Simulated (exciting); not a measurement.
**AlN: the N K edge from the Bethe–Salpeter equation**

Aim: the N K absorption edge of AlN with the electron–hole interaction treated explicitly, and what each term of the kernel does.

Program: exciting sodium. Level of theory: X-ray absorption, core-level Bethe-Salpeter equation, exchange and statically screened direct term, Tamm-Dancoff, all-electron LAPW+lo PBE. Results are calculated unless marked as measured.

This is a report of a sequence of runs, with most program output left out.

### Step 1. Set-up

Symmetry: F-43m, No. 216, cubic system. Conventional cell: a = 4.368 Å, b = 4.368 Å, c = 4.368 Å, α = 90.00°, β = 90.00°, γ = 90.00°. Nearest to Al lie 4 N at 1.89 Å. N has 4 Al at 1.89 Å nearest. Farther neighbours and most contacts between anions are not listed.

Structure file:

```
Al N
1.0
     0.00000    2.18399    2.18399
     2.18399    0.00000    2.18399
     2.18399    2.18399    0.00000
Al N
1 1
Direct
  0.00000 0.00000 0.00000
  0.25000 0.25000 0.25000
```

Differences between curves are given as r.m.s. difference over r.m.s. height.

### Step 2. The self-consistent potential

The species files are the program's own, with muffin-tin radii set in the input.

Contents of input.xml:

```
<input>
  <title>AlN</title>
  <structure speciespath="." autormt="false" epslat="1.0e-5">
    <crystal>
      <basevect>0.0000000000 4.1271496848 4.1271496848</basevect>
      <basevect>4.1271496848 0.0000000000 4.1271496848</basevect>
      <basevect>4.1271496848 4.1271496848 0.0000000000</basevect>
    </crystal>
    <species speciesfile="Al.xml" rmt="2.010">
      <atom coord="0.0000000000 0.0000000000 0.0000000000"/>
    </species>
    <species speciesfile="N.xml" rmt="1.457">
      <atom coord="0.2500000000 0.2500000000 0.2500000000"/>
    </species>
  </structure>
  <groundstate do="fromscratch" xctype="GGA_PBE" ngridk="6 6 6" rgkmax="7" gmaxvr="14" nempty="8" swidth="0.001" maxscl="100" epsengy="1e-5"/>
</input>
```

The run is started by

```bash
OMP_NUM_THREADS=1 mpirun -n 2 exciting
```

Elapsed: 15 s, on 2 MPI ranks of Arm Neoverse V2, shared host.

The mesh shows a gap of 3.33 eV. Core levels (Dirac, from the valence top):

| atom | level | energy (eV) |
| --- | --- | --- |
| Al | 1s1/2 | -1503.1 |
| Al | 2s1/2 | -100.4 |
| N | 1s1/2 | -373.5 |

### Step 3. A richer basis for the empty states

Each species file gets more local orbitals, built from u and its energy derivative at 0.15 Ha and u at 0.9 Ha.

input.xml is that of step 2.

Contents of SPECIES.xml, added lines:

```
<lo l="L">  <!-- L = 0, 1, 2 -->
  <wf matchingOrder="0" trialEnergy="0.1500" searchE="false"/>
  <wf matchingOrder="1" trialEnergy="0.1500" searchE="false"/>
  <wf matchingOrder="0" trialEnergy="0.9000" searchE="false"/>
</lo>
```

The run is started by

```bash
OMP_NUM_THREADS=1 mpirun -n 2 exciting
```

Wall time 14 s (2 MPI ranks).

Against the first ground state the total energy moves by -5 meV an atom and the gap by 0.00 eV.

### Step 4. Screening, kernels and BSE for N atom 2

The absorber has 4 Al at 1.89 Å (tetrahedral, site symmetry -43m).

input.xml, as its differences from that of step 3:

```diff
@@ -15,3 +15,20 @@
   </structure>
-  <groundstate do="fromscratch" xctype="GGA_PBE" ngridk="6 6 6" rgkmax="7" gmaxvr="14" nempty="8" swidth="0.001" maxscl="100" epsengy="1e-5"/>
+  <groundstate do="skip" xctype="GGA_PBE" ngridk="6 6 6" rgkmax="7" gmaxvr="14" nempty="8" swidth="0.001" maxscl="100" epsengy="1e-5"/>
+  <xs xstype="BSE" ngridk="6 6 6" ngridq="6 6 6" vkloff="0.097 0.273 0.493" rgkmax="7" nempty="15" gqmax="3" lmaxapwwf="5" lmaxemat="2" broad="0.01654" tevout="true">
+    <energywindow intv="13.406 15.023" points="439"/>
+    <screening screentype="full" nempty="29"/>
+    <BSE xas="true" xasspecies="2" xasatom="1" xasedge="K" bsetype="singlet" nstlxas="1 11"/>
+    <qpointset>
+      <qpoint>0 0 0</qpoint>
+    </qpointset>
+    <plan>
+      <doonly task="xsgeneigvec"/>
+      <doonly task="writepmatxs"/>
+      <doonly task="scrgeneigvec"/>
+      <doonly task="scrwritepmat"/>
+      <doonly task="screen"/>
+      <doonly task="scrcoulint"/>
+      <doonly task="exccoulint"/>
+    </plan>
+  </xs>
 </input>
```

Contents of input.xml for the last start (plan only):

```
  <plan>
    <doonly task="bse"/>
  </plan>
```

The run is started by

```bash
OMP_NUM_THREADS=1 mpirun -n 2 exciting
OMP_NUM_THREADS=2 exciting
```

It took 18 min on 2 MPI ranks.

Wall time by task: xsgeneigvec 6.7 s, writepmatxs 8.4 s, scrgeneigvec 6.7 s, scrwritepmat 2 s, screen 2.7 min, scrcoulint 9.5 min, exccoulint 3.8 min, bse 75 s.

The N K spectrum of N atom 2 (energy from the Kohn–Sham onset, core level to the lowest empty state found on the meshes used, 376.79 eV; the ground-state mesh sets it, and the shifted mesh has its lowest transition 0.26 eV above it; Im ε scaled to the maximum of the singlet run; cut below the end of the band set):

| E (eV) | Im ε |
| --- | --- |
| -3.5 | 0.02 |
| -3.0 | 0.03 |
| -2.5 | 0.03 |
| -2.0 | 0.04 |
| -1.5 | 0.05 |
| -1.0 | 0.08 |
| -0.5 | 0.13 |
| 0.0 | 0.26 |
| 0.5 | 0.51 |
| 1.0 | 0.84 |
| 1.5 | 0.91 |
| 2.0 | 0.73 |
| 2.5 | 0.54 |
| 3.0 | 0.45 |
| 3.5 | 0.40 |
| 4.0 | 0.38 |
| 4.5 | 0.52 |
| 5.0 | 0.93 |
| 5.5 | 0.93 |
| 6.0 | 0.72 |
| 6.5 | 0.65 |
| 7.0 | 0.74 |
| 7.5 | 0.59 |
| 8.0 | 0.40 |
| 8.5 | 0.31 |
| 9.0 | 0.28 |
| 9.5 | 0.24 |
| 10.0 | 0.21 |
| 10.5 | 0.19 |
| 11.0 | 0.19 |
| 11.5 | 0.19 |
| 12.0 | 0.15 |
| 12.5 | 0.13 |
| 13.0 | 0.11 |
| 13.5 | 0.11 |
| 14.0 | 0.13 |
| 14.5 | 0.15 |
| 15.0 | 0.17 |
| 15.5 | 0.17 |
| 16.0 | 0.16 |
| 16.5 | 0.15 |
| 17.0 | 0.15 |
| 17.5 | 0.15 |
| 18.0 | 0.18 |
| 18.5 | 0.25 |
| 19.0 | 0.38 |
| 19.5 | 0.48 |
| 20.0 | 0.43 |

Maxima (height): 1.3 eV (0.93), 5.2 eV (1.00), 7.0 eV (0.74), 15.3 eV (0.18) and 19.6 eV (0.48).

The Hamiltonian has 4752 rows. The lowest groups of eigenvalues and the brightest ones, on the scale above (the program counts from the shifted mesh's onset, 0.26 eV higher). Core spinors bring spin-forbidden partners, so dark means forbidden by spin or by symmetry, and the shifted mesh splits states that symmetry would keep together:

| energy (eV) | states within 10 meV | relative strength |
| --- | --- | --- |
| -0.281 | 2 | 0.0083 |
| -0.211 | 4 | 0.033 |
| 0.126 | 2 | 0.10 |
| 0.151 | 2 | 0.060 |
| 0.171 | 2 | 0.094 |
| 0.304 | 2 | 0.18 |
| 0.979 | 2 | 0.41 |
| 1.012 | 2 | 0.66 |
| 1.187 | 1 | 1.00 |
| 1.300 | 2 | 0.43 |
| 4.966 | 2 | 0.41 |
| 5.048 | 2 | 0.45 |
| 5.132 | 1 | 0.57 |

### Step 5. Independent particles

input.xml, as its differences from that of step 4:

```diff
@@ -19,3 +19,3 @@
     <screening screentype="full" nempty="29"/>
-    <BSE xas="true" xasspecies="2" xasatom="1" xasedge="K" bsetype="singlet" nstlxas="1 11"/>
+    <BSE xas="true" xasspecies="2" xasatom="1" xasedge="K" bsetype="IP" nstlxas="1 11"/>
     <qpointset>
@@ -24,9 +24,3 @@
     <plan>
-      <doonly task="xsgeneigvec"/>
-      <doonly task="writepmatxs"/>
-      <doonly task="scrgeneigvec"/>
-      <doonly task="scrwritepmat"/>
-      <doonly task="screen"/>
-      <doonly task="scrcoulint"/>
-      <doonly task="exccoulint"/>
+      <doonly task="bse"/>
     </plan>
```

The run is started by

```bash
OMP_NUM_THREADS=2 exciting
```

The job ended after 1.5 s (2 threads).

Maxima (height): 3.5 eV (0.37), 6.7 eV (0.47), 8.7 eV (0.91), 12.2 eV (0.39) and 16.0 eV (0.22). The spectrum differs from the singlet run by 77 % r.m.s. Moving the earlier curve by +3.1 eV leaves 42 %. The highest maximum lies at 8.7 eV (0.91), against 5.2 eV (1.00).

### Step 6. Exchange alone

input.xml, as its differences from that of step 5:

```diff
@@ -19,3 +19,3 @@
     <screening screentype="full" nempty="29"/>
-    <BSE xas="true" xasspecies="2" xasatom="1" xasedge="K" bsetype="IP" nstlxas="1 11"/>
+    <BSE xas="true" xasspecies="2" xasatom="1" xasedge="K" bsetype="RPA" nstlxas="1 11"/>
     <qpointset>
```

The run is started by

```bash
OMP_NUM_THREADS=2 exciting
```

Elapsed: 75 s, on 2 threads.

Maxima (height): 3.5 eV (0.35), 6.7 eV (0.44), 8.8 eV (0.89), 12.2 eV (0.40) and 16.0 eV (0.22). The spectrum differs from the independent-particle run by 5 % r.m.s.

### Step 7. Another input

In this try the input is made faulty on purpose, to show what that does.

input.xml, as its differences from that of step 6:

```diff
@@ -16,6 +16,6 @@
   <groundstate do="skip" xctype="GGA_PBE" ngridk="6 6 6" rgkmax="7" gmaxvr="14" nempty="8" swidth="0.001" maxscl="100" epsengy="1e-5"/>
-  <xs xstype="BSE" ngridk="6 6 6" ngridq="6 6 6" vkloff="0.097 0.273 0.493" rgkmax="7" nempty="15" gqmax="3" lmaxapwwf="5" lmaxemat="2" broad="0.01654" tevout="true">
+  <xs xstype="BSE" ngridk="4 4 4" ngridq="4 4 4" vkloff="0 0 0" rgkmax="7" nempty="15" gqmax="3" lmaxapwwf="5" lmaxemat="2" broad="0.01654" tevout="true">
     <energywindow intv="13.406 15.023" points="439"/>
     <screening screentype="full" nempty="29"/>
-    <BSE xas="true" xasspecies="2" xasatom="1" xasedge="K" bsetype="RPA" nstlxas="1 11"/>
+    <BSE xas="true" xasspecies="2" xasatom="1" xasedge="K" bsetype="singlet" nstlxas="1 11"/>
     <qpointset>
@@ -24,3 +24,9 @@
     <plan>
-      <doonly task="bse"/>
+      <doonly task="xsgeneigvec"/>
+      <doonly task="writepmatxs"/>
+      <doonly task="scrgeneigvec"/>
+      <doonly task="scrwritepmat"/>
+      <doonly task="screen"/>
+      <doonly task="scrcoulint"/>
+      <doonly task="exccoulint"/>
     </plan>
```

Contents of input.xml for the last start (plan only):

```
  <plan>
    <doonly task="bse"/>
  </plan>
```

The run is started by

```bash
OMP_NUM_THREADS=1 mpirun -n 2 exciting
OMP_NUM_THREADS=2 exciting
```

Run time: 2.6 min. Hardware: 2 MPI ranks.

The input has a fault: a coarse mesh through the zone centre samples only symmetric points. In all it changes the k mesh from 6×6×6 to 4×4×4 and mesh offset from shifted to 0 0 0. The spectrum differs from the singlet run by 25 % r.m.s. The highest maximum lies at 1.3 eV (1.35), against 5.2 eV (1.00). The first bright state moves from 0.13 to 1.35 eV. The lowest bare transition of this run lies at 0.00 eV, against 0.26. A coarse mesh samples few band energies, and it inflates the long-range part of the attraction. Symmetric points repeat the same band energies.

| E (eV) | first run | this run |
| --- | --- | --- |
| -3.0 | 0.03 | 0.02 |
| -2.0 | 0.04 | 0.04 |
| -1.0 | 0.08 | 0.06 |
| 0.0 | 0.26 | 0.16 |
| 1.0 | 0.84 | 0.85 |
| 2.0 | 0.73 | 0.55 |
| 3.0 | 0.45 | 0.33 |
| 4.0 | 0.38 | 0.54 |
| 5.0 | 0.93 | 1.05 |
| 6.0 | 0.72 | 0.69 |
| 7.0 | 0.74 | 0.77 |
| 8.0 | 0.40 | 0.32 |
| 9.0 | 0.28 | 0.23 |
| 10.0 | 0.21 | 0.22 |
| 11.0 | 0.19 | 0.16 |
| 12.0 | 0.15 | 0.19 |
| 13.0 | 0.11 | 0.11 |
| 14.0 | 0.13 | 0.14 |
| 15.0 | 0.17 | 0.19 |
| 16.0 | 0.16 | 0.19 |
| 17.0 | 0.15 | 0.17 |
| 18.0 | 0.18 | 0.22 |
| 19.0 | 0.38 | 0.40 |
| 20.0 | 0.43 | 0.26 |

### Step 8. The levels of theory side by side

| level | curve passes 0.15 (eV) | highest maximum (eV) | its height |
| --- | --- | --- | --- |
| IP | 1.8 | 8.7 | 0.91 |
| RPA | 1.9 | 8.8 | 0.89 |
| singlet | -0.4 | 5.2 | 1.00 |

| E (eV) | IP | RPA | singlet |
| --- | --- | --- | --- |
| -3.0 | 0.01 | 0.01 | 0.03 |
| -2.0 | 0.01 | 0.01 | 0.04 |
| -1.0 | 0.02 | 0.02 | 0.08 |
| 0.0 | 0.03 | 0.03 | 0.26 |
| 1.0 | 0.07 | 0.07 | 0.84 |
| 2.0 | 0.18 | 0.17 | 0.73 |
| 3.0 | 0.35 | 0.33 | 0.45 |
| 4.0 | 0.34 | 0.33 | 0.38 |
| 5.0 | 0.19 | 0.18 | 0.93 |
| 6.0 | 0.33 | 0.30 | 0.72 |
| 7.0 | 0.45 | 0.42 | 0.74 |
| 8.0 | 0.62 | 0.57 | 0.40 |
| 9.0 | 0.87 | 0.86 | 0.28 |
| 10.0 | 0.68 | 0.71 | 0.21 |
| 11.0 | 0.41 | 0.42 | 0.19 |
| 12.0 | 0.39 | 0.40 | 0.15 |
| 13.0 | 0.27 | 0.28 | 0.11 |
| 14.0 | 0.15 | 0.16 | 0.13 |
| 15.0 | 0.17 | 0.18 | 0.17 |
| 16.0 | 0.22 | 0.22 | 0.16 |
| 17.0 | 0.19 | 0.19 | 0.15 |
| 18.0 | 0.14 | 0.14 | 0.18 |
| 19.0 | 0.14 | 0.14 | 0.38 |
| 20.0 | 0.26 | 0.25 | 0.43 |

### Step 9. What came out

```yaml
absorber_and_edge: N K, atom 2
surroundings: 4 Al at 1.89 Å (tetrahedral, site symmetry -43m)
first_bright_state: 0.13 eV from the Kohn–Sham onset, on this mesh
highest_maximum: 5.2 eV
cost_of_the_bse_run: 18 min on 2 MPI ranks of Arm Neoverse V2, shared host; the last task ran on as many threads
```

**Reading.** Is a core exciton bound? Undecided on this mesh: the first bright state (over 5 % of the brightest) lies at 0.13 eV from the Kohn–Sham onset and at -0.13 eV from the lowest bare transition of its own mesh; weaker or dark states reach down to -0.28 eV. Exchange alone changes the independent-particle spectrum by 5 % r.m.s. A mesh of 216 points doesn't converge binding energies. The kernel cutoff is low for a compact core orbital, so the effect of exchange is a lower bound. The zero comes from the unshifted 6×6×6 ground-state mesh; it is exact only where the band minimum lies on that mesh. The Kohn–Sham onset, 377 eV, is no photon energy: the scale needs a rigid shift. Bands and screening come from semilocal DFT, whose small gap overscreens. Vibrations and energy-dependent lifetimes are left out. The structure is a Materials Project entry, computed there, and may be a hypothetical form.

[Logs are printed without paths, hosts, clocks, repeated set-up lines and the standing remarks that a program may print on its own settings, such as how far it seeks lower states.]

[Hosts, paths, dates, database ids (printed as entryN), source tags and the programs' standing remarks are cut or masked in the printed files.]
